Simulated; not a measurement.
# Bands by layer and vacuum level of monolayer HfTe3, part 2 of 2

Wanted: the bands by layer, the work function or ionisation potential, and valence spectra of monolayer HfTe3. Spin–orbit coupling is left out of the bands unless a step names it.

DFT, PBEsol, plane-wave PAW, default files, scalar-relativistic.

So far, work function, upper face (eV): step 3 (relaxation) 5.02.

**4. Bands by layer (continued)**

Maxima picked by a test of local sharpness, so broad peaks and shoulders can be missing; peaks within 0.45 eV of a curve's cut are left out. Valence peaks, by row:

| photon energy (eV) | binding energy (eV) | height (% of the maximum within 13 eV) | main shell | its share (%) |
| --- | --- | --- | --- | --- |
| 21.2 | 10.4 | 10.45 | Hf 5d | 78.43 |
| 21.2 | 4.75 | 36.76 | Te 5p | 67.71 |
| 21.2 | 3.95 | 43.43 | Te 5p | 61.03 |
| 21.2 | 3.1 | 59.86 | Te 5p | 57.54 |
| 21.2 | 2.2 | 84.07 | Hf 5d | 52 |
| 21.2 | 1.2 | 100 | Hf 5d | 52.34 |
| 100 | 12.35 | 100 | Hf 4f | 99.23 |
| 150 | 12.35 | 100 | Hf 4f | 99.63 |
| 1487 | 12.35 | 100 | Hf 4f | 99.15 |
| 8048 | 12.3 | 100 | Hf 4f | 83.38 |
| 8048 | 10.5 | 32.5 | Te 5s | 81.98 |
| 8048 | 4.75 | 19.91 | Te 5p | 72.38 |
| 8048 | 4 | 20.51 | Te 5p | 75.17 |
| 8048 | 3.1 | 26.54 | Te 5p | 74.82 |
| 8048 | 2.25 | 30.95 | Te 5p | 75.82 |
| 8048 | 1.2 | 36.85 | Te 5p | 74.42 |
| 8048 | 0.5 | 22.06 | Te 5p | 77.5 |

The planar mean, electrostatic potential oscillates, so the rows of the table below give means over windows of 1 Å about each position, cut where the curve ends. Its maxima inside the range that stand out by 2 % of the span (Å: eV): 7.7: 0.420, 8.8: -3.62, 10.3: -0.255, 11.5: -0.255, 12.9: -3.62, 14.1: 0.420. Its minima: 7.1: -2.44, 8.4: -4.74, 9.6: -5.06, 10.9: -2.88, 12.2: -5.06, 13.3: -4.74, 14.6: -2.44.

From the Fermi level. Table of planar mean, electrostatic potential by z; means over each step:

z (Å), planar mean, electrostatic potential (eV) and a bar from the least value:
```
        0       5.03 ##############################
        1       5.03 ##############################
        2       5.03 ##############################
        3       5.03 ##############################
        4       5.02 ##############################
        5       4.98 ##############################
        6       4.23 ###########################
        7      -0.69 ###########
        8      -2.22 ######
        9      -4.07 
       10      -2.57 #####
       11      -1.66 ########
       12      -3.59 ##
       13      -4.07 
       14      -1.28 #########
       15       0.39 ###############
       16       4.65 #############################
       17       5.00 ##############################
       18       5.02 ##############################
       19       5.03 ##############################
       20       5.03 ##############################
       21       5.03 ##############################
```

Shapes are the site's partial DOS without matrix elements, which overweights lines from ligand s bands. The intensity, Hf L-beta5 by emission energy less the core level's binding energy, zero at the Fermi level; read off at these points:

| emission energy less the core level's binding energy (eV) | intensity, Hf L-beta5 (% of the unpolarised maximum) |
| --- | --- |
| -14.50 | 9.49 |
| -14.00 | 10.8 |
| -13.50 | 12.4 |
| -13.00 | 14.2 |
| -12.50 | 16.3 |
| -12.00 | 18.4 |
| -11.50 | 20.5 |
| -11.00 | 22.3 |
| -10.50 | 23.7 |
| -10.00 | 24.6 |
| -9.50 | 25.2 |
| -9.00 | 25.6 |
| -8.50 | 26.3 |
| -8.00 | 27.6 |
| -7.50 | 29.7 |
| -7.00 | 32.8 |
| -6.50 | 37.1 |
| -6.00 | 42.7 |
| -5.50 | 49.4 |
| -5.00 | 57.3 |
| -4.50 | 65.8 |
| -4.00 | 74.8 |
| -3.50 | 83.5 |
| -3.00 | 91.4 |
| -2.50 | 97.2 |
| -2.00 | 99.9 |
| -1.88 | 100.0 |
| -1.50 | 98.6 |
| -1.00 | 93.0 |
| -0.50 | 83.9 |
| 0.00 | 72.8 |
| 0.50 | 61.4 |
| 1.00 | 51.0 |

Recipe: projected DOS times atomic cross section and asymmetry factor (unpolarised light, 45° from the beam), occupied states only, Fermi edge at 300 K, a Lorentzian width of 0.1 eV growing by 0.05 eV per eV of binding energy, and a resolution of 0.15 eV. Each atom is damped by exp[−depth/(λ cos θ)], θ = 0° from the normal, λ from the universal curve. Curves are cut 10 eV under the photon energy, above any shell that the free atom's threshold puts out of reach, or at the lower edge of the window: 11.2 eV at 21.2 eV, 14.7 eV at 100 eV, 14.7 eV at 150 eV, 14.7 eV at 1486.7 eV and 14.7 eV at 8047.8 eV. A star in tables and legends marks shells that hold the states left over by the projection (0.6 % of the filled ones), a stand-in for orbitals that the files don't project on. Matrix elements of the solid and inelastic losses aren't modelled, nor non-dipole terms, which matter above 3 keV.

How the area divides among the shells (%):

| shell | 21.2 eV | 100 eV | 150 eV | 1486.7 eV | 8047.8 eV |
| --- | --- | --- | --- | --- | --- |
| Te 5s | 0.4 | 3.2 | 1.7 | 3.4 | 28.7 |
| Te 5p | 51.2 | 4.7 | 2.3 | 6.1 | 31.0 |
| Hf 5d | 48.2 | 1.8 | 0.3 | 2.5 | 6.9 |
| Hf 4f | 0.0 | 90.2 | 95.7 | 87.7 | 32.1 |

Cross sections used, in Mb an electron:

| shell | 21.2 eV | 100 eV | 150 eV | 1486.7 eV | 8047.8 eV |
| --- | --- | --- | --- | --- | --- |
| Te 5s | 0.034 | 0.042 | 0.027 | 8.4e-4 | 3.3e-5 |
| Te 5p | 1.4 | 0.020 | 0.013 | 6.2e-4 | 1.4e-5 |
| Hf 5d | 4.4 | 0.045 | 0.0071 | 1.0e-3 | 1.2e-5 |
| Hf 4f | - | 0.39 | 0.50 | 0.0073 | 1.2e-5 |

Regions along c: top from 12.0 to 18.1 Å, middle from 9.7 to 12.0 Å.

States with weight above 0.08 nearest the zero at X of the zone, within the window kept, -5.7 to 3.4 eV (levels that the program groups as degenerate share a row):

| E (eV) | weight, total | weight, top | weight, middle |
| --- | --- | --- | --- |
| -1.39 | 1.00 | 0.45 | 0.10 |
| -1.39 | 1.00 | 0.45 | 0.09 |
| -1.23 | 1.00 | 0.40 | 0.19 |
| -1.22 | 1.00 | 0.40 | 0.19 |
| -0.16 | 1.00 | 0.30 | 0.40 |
| -0.16 | 1.00 | 0.30 | 0.40 |
| 0.10 | 1.00 | 0.41 | 0.17 |
| 0.11 | 1.00 | 0.41 | 0.17 |
| 1.14 | 1.00 | 0.32 | 0.36 |
| 1.14 | 1.00 | 0.32 | 0.37 |

States with weight above 0.08 nearest the zero at Γ of the zone, within the window kept, -5.7 to 3.4 eV (levels that the program groups as degenerate share a row):

| E (eV) | weight, total | weight, top | weight, middle |
| --- | --- | --- | --- |
| -1.78 | 1.00 | 0.27 | 0.46 |
| -1.17 | 1.00 | 0.41 | 0.18 |
| -0.81 | 1.00 | 0.33 | 0.33 |
| -0.58 | 1.00 | 0.47 | 0.07 |
| -0.52 | 1.00 | 0.47 | 0.07 |
| -0.48 | 1.00 | 0.48 | 0.04 |
| 0.27 | 1.00 | 0.25 | 0.51 |
| 0.39 | 1.00 | 0.17 | 0.67 |
| 0.47 | 1.00 | 0.36 | 0.27 |
| 1.19 | 1.00 | 0.35 | 0.30 |

States with weight above 0.08 nearest the zero at Y of the zone, within the window kept, -5.7 to 3.4 eV (levels that the program groups as degenerate share a row):

| E (eV) | weight, total | weight, top | weight, middle |
| --- | --- | --- | --- |
| -3.95 | 2.00 | 0.51 | 0.98 |
| -2.83 | 2.00 | 0.38 | 1.25 |
| -2.35 | 2.00 | 0.91 | 0.17 |
| -1.99 | 2.00 | 0.81 | 0.38 |
| -1.87 | 2.00 | 0.49 | 1.02 |
| -0.96 | 2.00 | 0.82 | 0.37 |
| 2.09 | 2.00 | 0.77 | 0.47 |
| 2.42 | 2.00 | 0.85 | 0.29 |
| 2.92 | 2.00 | 0.81 | 0.38 |
| 3.32 | 2.00 | 0.90 | 0.21 |

States with weight above 0.08 nearest the zero at S of the zone, within the window kept, -5.7 to 3.4 eV (levels that the program groups as degenerate share a row):

| E (eV) | weight, total | weight, top | weight, middle |
| --- | --- | --- | --- |
| -3.58 | 2.00 | 0.78 | 0.44 |
| -2.22 | 2.00 | 0.88 | 0.24 |
| -1.77 | 2.00 | 0.84 | 0.32 |
| -1.77 | 2.00 | 0.84 | 0.32 |
| -1.58 | 2.00 | 0.52 | 0.96 |
| -1.03 | 2.00 | 0.86 | 0.29 |
| -0.23 | 2.00 | 0.89 | 0.23 |
| 2.22 | 2.00 | 0.55 | 0.89 |
| 2.42 | 2.00 | 0.78 | 0.44 |
| 2.97 | 2.00 | 0.74 | 0.52 |

The largest force component on a free atom is 0.104 eV/Å. The relaxation held a dispersion term that this run leaves out, so the two needn't agree; the term doesn't enter the levels. At the Fermi level the DOS is 2.45 states/eV a cell, and on the broadened curves Te 5p holds 82 % of the total there.

**5. What came out**

* work function: 5.03 eV

The Fermi level of monolayer HfTe3 lies 5.03 eV below the vacuum. At 21.2 eV the valence spectrum has its highest listed peaks within 10.8 eV at 1.2 eV (Hf 5d), 2.2 eV (Hf 5d), 3.1 eV (Te 5p), 4.0 eV (Te 5p) and 4.8 eV (Te 5p). At 1486.7 eV the valence spectrum has its highest listed peak within 13 eV at 12.3 eV (Hf 4f). The shell named is the one with most of the intensity, cross sections included, not always the one with most states there. In the main run, from 1486.7 eV towards hard X-rays the Te 5s share grows by 25 points, as its cross section falls more slowly with photon energy than those of the shells it gains on. The structure comes from a computed Materials Project entry, not from a measurement. The in-plane lattice is the parent's, not this functional's own. Semilocal functionals put filled localised shells such as Hf 4f too near the top of the filled states. Small or evenly spaced maxima in the DOS and spectra can be ripples of the k-mesh. Spin–orbit coupling is left out, which matters for the heavy atoms here.

Wall times of the underlying runs (HfTe3, 8 atoms, cutoff 420 eV), all on 4 threads of Arm Neoverse V1, shared host:

| run | level | k-mesh | wall time |
| --- | --- | --- | --- |
| SCF | PBEsol | 4×6×4 | 11 s |
| relaxation of atoms | PBEsol+D3(BJ) | 6×8×1 | 68 s |
| SCF, states at listed k-points and DOS | PBEsol | 6×10×1 | 55 s |

[Logs are printed without paths, hosts, clocks, repeated set-up lines and the standing remarks that a program may print on its own settings, such as how far it seeks lower states.]

[Hosts, paths, dates, database ids (printed as entryN), source tags and the programs' standing remarks are cut or masked in the printed files.]

[Maps of the electrostatic potential energy from the program leave out the sawtooth potential of an applied field or a dipole correction, so their vacuum need not be flat; work functions include it.]
